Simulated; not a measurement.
# The hydrogen on a lattice site H_O in In2O3 (R-3c) at charge +2, part 2 of 2

One charge state (+2) of a hydrogen on a lattice site in In2O3 (R-3c), run in a cell of 80 host atoms with 1 O taken out and 1 H put in.

Plane-wave PAW DFT, r2SCAN; relaxation and single points of a defect supercell at fixed charge in a uniform background.

So far: The starting structure; Geometry, r2SCAN.

## (3) Single point

Level of this step: plane-wave PAW DFT, r2SCAN; single point of a charged defect supercell on the structure relaxed with r2SCAN; PAW set soft_1.

Defect states can disperse in a cell of this size, so the energy is taken again at a 2×2×2 shifted mesh, on the relaxed structure. This run also reports how far each state near the gap is spread, and the spin density at the nuclei.

The sampling is now a 2×2×2 shifted mesh.

Input file qp2_M1.point/input.yaml:

```yaml
crystal:
  checkpoint: "../qp2_M1.relax.run"
  host: checkpoint
total_charge: 2
basis:
  ecutwfc: 500
  xc_grid: 2
hamiltonian:
  xc: r2scan
  pseudopotentials: { kind: paw, paw: { folder: soft_1 } }
kpoints:
  mp_grid: { grid: [2, 2, 2], shift: [0.5, 0.5, 0.5] }
magnetization:
  spin_polarized: true
  initial_magnetization: 1
  spin_locking: { lock_magnetization: hard }
scf:
  occupations: { method: fermi_dirac, width: 0.01 }
  max_iter: 100
output:
  forces: true
  eigenvalues: true
  charged_corrections:
    epsilon: [5.22, 5.22, 4.98]
    static_epsilon: [12.14, 12.14, 15.15]
    defect_position: [0.523294, 0.375, 0.726706]
  eigenstates: { localisation: true }
  populations: true
  efg: {}
checkpoint:
  read: "../qp2_M1.relax.run"
  write: "../qp2_M1.point.run"
  compress: false
  write_wavefunctions: false
  write_every: 100000
```

Launch:

```bash
dft run input.yaml --threads 4 --pin off --max-ram 15073MiB --backend cpu --events-out ev --progress --plain --runs-dir out
```

Numbers of over 12 decimals in the logs are rounded to 6 here.

Log:

```text
[...]
crystal.checkpoint: the structure is that of <dir>, a `relax` run, at its step 6: its result, under r2scan at a charge of 2 e; 80 atoms read, 0 with a starting moment; crystal.structure_sha256 for this input is
In: output.efg is read without spin–orbit coupling, which moves field gradients at and beside such atoms by some per cent and up to a factor of two; PAW files take it under magnetization.noncollinear and magnetization.spin_orbit
[...]
Crystal: 80 atoms, lattice volume = 1020.616 Å³
Basis set: ecut = 500 eV, 25859 PW (Γ), exchange–correlation on 180×180×180 points (8 copies of the dense FFT grid, shifted against one another)
Bands: 429, of which v1, the nominal top of the filled ones, is band 349 counted from 1 (348 counted from 0)
Symmetry: 1 space group operations
[...]
k-points: 4 of 8 (time reversal used)
[...]
Stability of the state it starts from, as read at its close in the collinear treatment: not read, because the mixer in use, unlike msr1, does not test its closes by its own steps (another_mixer); its run was given moments
Starting moments: Σ|m| = 1 μB on 80 of 80 sites; this step starts from the density that it was given
[...]
SCF iter   1: F=—  HF=-206358.946227 eV  |F-HF|=—  |Δ(HF+E_count)|=         —  Δρ=2.07e-3 (↑4.32e-4 ↓2.07e-3)  dr2=5.55e-2  dr2_τ=7.49e-4  dr2_m=9.71e-3  M=1.000 μB ∫|m|=1.219 μB  β_m=1.20  ethr=7.97e-6  ⟨swp⟩=5.0  Hψ=20994  notcnv=0
[...]
spin=Collinear: Kerker preconditioning applied to the charge; magnetization (m = ρ↑ − ρ↓) channel mixes plain (no charge-response kernel on spin).
SCF iter   2: F=—  HF=-206358.945447 eV  |F-HF|=—  |Δ(HF+E_count)|=   7.80e-4  Δρ=8.79e-4 (↑7.07e-4 ↓8.79e-4)  dr2=3.14e-2  dr2_τ=9.87e-5  dr2_m=1.83e-4  M=1.000 μB ∫|m|=1.215 μB  β_m=1.20  ethr=7.97e-6  ⟨swp⟩=2.0  Hψ=5468  notcnv=0  κ⁻¹=1.0e0(r=1)
[...]
SCF iter  17: F=-206358.946297 eV  HF=-206358.946297 eV  |F-HF|=2.86e-8  |Δ(HF+E_count)|=   1.46e-9  Δρ=9.27e-7 (↑8.90e-7 ↓9.27e-7)  dr2=4.86e-8  dr2_τ=3.01e-10  dr2_m=5.87e-10  M=1.000 μB ∫|m|=1.209 μB  ethr=1.43e-11  ⟨swp⟩=3.0  Hψ=7049  notcnv=0
SCF 1 converged in 17 iterations: F = -206358.946297 eV  dr2 = 4.86e-8
[...]
this state was not tested for a lower state beside it, because the mixer in use, unlike msr1, does not test its closes by its own steps (another_mixer; see scf.mixing.algorithm and scf.lower_state_search)
SCF converged after 17 iterations
Magnetization: 1.0000 μB (349.0000 up, 348.0000 down)
Absolute magnetization: 1.2130 μB (∫|ρ↑−ρ↓|, with the PAW one-centre terms)
[...]
Per-site moments (μB) at R_I (Å): [(0.00106126, 0.876610), (0.000589405, 0.878486), (0.000117793, 0.876556), [... 77 left out ...]
Free energy (F): -206358.946297 eV
[...]
Internal energy: -206358.931949 eV  (E = F + TS)
E sigma→0 (E₀):  -206358.939123 eV
Entropy (-TS):   -0.014348 eV (-0.179 meV/atom)
Fermi energy:    8.387496 (↑ 9.578477, ↓ 8.387296) eV
[...]
--- Forces (eV/Å), atoms counted from 1 ---
  atom   1  In     0.00296817    -0.08234986    -0.03038349
  atom   2  In     0.00841374     0.05142562     0.00843219
  [... 3 atoms left out ...]
  atom   6  O     -0.01671422     0.01440240     0.00171918
  [... 4 atoms left out ...]
  atom  11  In     0.01825575     0.01579132     0.01468567
  atom  12  In     0.00566523     0.01962685    -0.01477651
  [... 5 atoms left out ...]
  atom  18  O     -0.00784358     0.02478154     0.00992702
  atom  19  O     -0.02088151    -0.02082841     0.00417594
  [... 17 atoms left out ...]
  atom  37  O      0.01889734    -0.01151302    -0.00560838
  atom  38  O      0.02799957     0.00641760    -0.01113483
  [... 14 atoms left out ...]
  atom  53  In    -0.01284379     0.02833650     0.04810352
  [... 1 atom left out ...]
  atom  55  H      0.01302988     0.01350802     0.00187090
  [... 18 atoms left out ...]
  atom  74  In     0.03359228     0.00187255    -0.04998844
  [... 6 atoms left out ...]
  max |Σ_I F_I| component: 5.47e-4 eV/Å
--- PAW observables at the nuclei: V_zz in 10²¹ V/m², potentials from the cell's mean, atoms counted from 1 ---
  [... 10 lines on atoms farther from the defect left out ...]
  atom   6  O  V_zz =    -4.166866   η = 0.2112   by run symmetry: allowed
            electrostatic potential = -627.118978 V   contact ρ = 2156.654598 e/Å³   contact ρ_s (e/Å³): all electrons -0.000976, valence +0.011866
  [... 8 lines on atoms farther from the defect left out ...]
  atom  11  In V_zz =    +9.855211   η = 0.1885   by run symmetry: allowed
[...]
atom  12  In V_zz =    +9.866144   η = 0.1912   by run symmetry: allowed
[...]
atom  18  O  V_zz =    -4.861937   η = 0.5635   by run symmetry: allowed
[...]
atom  19  O  V_zz =    -4.444195   η = 0.6938   by run symmetry: allowed
[...]
atom  37  O  V_zz =    -4.175509   η = 0.2077   by run symmetry: allowed
[...]
atom  38  O  V_zz =    -4.860594   η = 0.5631   by run symmetry: allowed
[...]
atom  53  In V_zz =    +7.426147   η = 0.5934   by run symmetry: allowed
[...]
atom  55  H  V_zz =    +0.424605   η = 0.5914   by run symmetry: allowed
[...]
atom  74  In V_zz =    +7.345400   η = 0.6013   by run symmetry: allowed
[...]
F Makov-Payne    = n/a  (the rows are of the electrons' constant alone; dft place-levels tells what screens the charge)
[...]
--- Band table (eV; the first three rows and the last of 8) ---
[...]
[... further k-points left out ...]
--- Löwdin populations: 80 sites ---
  site symbol       q [e]    m [muB]
     0     In     11.7220    -0.0044
     1     In     11.7204    -0.0039
  [... 3 atoms left out ...]
     5      O      6.7661     0.0079
  [... 4 atoms left out ...]
    10     In     11.7458    -0.0020
    11     In     11.7455    -0.0020
  [... 5 atoms left out ...]
    17      O      6.7632     0.0125
    18      O      6.7686     0.0153
  [... 17 atoms left out ...]
    36      O      6.7661     0.0077
    37      O      6.7632     0.0123
  [... 14 atoms left out ...]
    52     In     11.7971    -0.0031
  [... 1 atom left out ...]
    54      H      1.2142     0.0041
  [... 18 atoms left out ...]
    73     In     11.7974    -0.0030
  [... 6 atoms left out ...]
  spilling = 0.003587 (of n_electrons = 697.000000)
```

Elapsed: 11 min, on 4 threads of Arm Neoverse V2, shared host; peak memory 11 GiB; 44 min of CPU time.

In the SCF lines HF is the Harris–Foulkes energy and dr2 the Hartree energy of the density residual, in eV; the loop may stop once dr2 is under the threshold and the program's other checks hold. Hψ counts applications of the Hamiltonian.

Under r2SCAN at a 2×2×2 shifted mesh the largest force component on this structure is 0.08 eV/Å.

From eigenstates.tsv, first k-point; energies on the run's zero. The participation number counts the atoms that a state is spread over, of 80; bands count from 0.

```tsv
spin	band	energy (eV)	occupation	participation	largest share on	share
down	342	8.324	1.00	42.5	O25	0.05
down	343	8.327	1.00	39.0	O39	0.06
down	344	8.346	0.98	39.9	O58	0.05
down	345	8.352	0.97	39.7	O25	0.06
down	346	8.373	0.80	43.3	O30	0.05
down	347	8.377	0.73	42.8	O8	0.04
down	348	8.399	0.23	35.7	O10	0.06
down	349	10.815	0.00	78.1	H55	0.02
down	350	12.430	0.00	69.1	H55	0.03
down	351	12.919	0.00	17.9	H55	0.12
down	352	13.208	0.00	26.9	H55	0.09
up	343	8.281	1.00	44.9	O45	0.04
up	344	8.293	1.00	45.5	O58	0.04
up	345	8.309	1.00	39.4	O25	0.06
up	346	8.323	1.00	39.9	O69	0.05
up	347	8.326	1.00	44.0	O40	0.04
up	348	8.335	1.00	39.3	O10	0.04
up	349	10.803	0.00	78.1	H55	0.02
up	350	12.414	0.00	69.4	H55	0.03
up	351	12.905	0.00	17.9	H55	0.12
up	352	13.194	0.00	27.1	H55	0.09
up	353	13.721	0.00	49.3	In12	0.05
```

Löwdin populations of the atoms near the centre, and their excess over far atoms of the same element, which can also hold differences between inequivalent host sites (the log counts sites from 0):

```tsv
atom	distance from the centre (Å)	electrons	excess
H55	0.27	1.214	-
In74	2.17	11.797	0.076
In53	2.18	11.797	0.075
In11	2.38	11.746	0.024
In12	2.38	11.745	0.024
O37	2.74	6.766	0.001
O6	2.75	6.766	0.001
O38	2.90	6.763	-0.002
```

The atoms' spheres hold 1.03 of the 1 μB, none over 0.04 μB.

Isotropic hyperfine couplings from the contact spin densities (Fermi contact term with core polarisation, no dipolar part), the largest:

```tsv
atom	isotope	distance from the centre (Å)	contact spin density (e/Å³)	A (MHz)
In13	115In	5.95	-0.503	-73.4
In64	115In	5.96	-0.498	-72.7
In14	115In	5.09	-0.490	-71.5
In63	115In	5.09	-0.479	-69.9
In72	115In	5.15	-0.425	-62.1
In21	115In	5.15	-0.398	-58.1
In42	115In	4.19	-0.398	-58.1
In41	115In	4.19	-0.384	-56.0
In1	115In	5.75	-0.376	-54.9
In43	115In	5.34	-0.372	-54.3
```

## (4) What came out

```json
{
 "charge": "+2",
 "total moment": "1.00 μB, locked in the input",
 "energy gained in the first finished relaxation of this state as set up": "1.87 eV, from the randomly displaced start",
 "largest displacement from the ideal sites": "0.26 Å",
 "neighbours of H55": "In 2.04, In 2.05, In 2.58, In 2.58, O 2.95, O 2.95, O 2.96, O 2.96, O 2.98, O 2.98 Å",
 "move of H55 off its site": "0.26 Å",
 "states at the filling edge": "filled in part"
}
```

At charge +2 the cell relaxes by 1.87 eV from its start (a figure that depends in part on that start) in its first finished relaxation; after the last one (r2SCAN) atoms stand up to 0.26 Å from the ideal sites. The energy fell by 1.874 eV from the randomly displaced start; against the sites as typed, H55 ends farthest off, by 0.26 Å, once the mean shift is taken out. Under r2SCAN at a 2×2×2 shifted mesh, some levels at the filling edge are filled in part, under a smearing of 0.01 eV. Under r2SCAN the spin or a carrier reads as spread out; as far as it is, those hyperfine couplings shrink as the cell grows and aren't those of a centre alone. What this leaves open: r2SCAN makes the gap too small and tends to spread out bound carriers; spin–orbit coupling, which can matter with heavy atoms, is left out.

[Logs are printed without paths, hosts, clocks, repeated set-up lines and the standing remarks that a program may print on its own settings, such as how far it seeks lower states.]

[Hosts, paths, dates, database ids (printed as entryN), source tags and the programs' standing remarks are cut or masked in the printed files.]

[A defect's name tells the site on which it was built; relaxed atoms can leave that site.]

[For some hosts the program warned that the k-mesh of the response run may be too coarse for force constants and the static dielectric constant; such warnings are not shown here.]
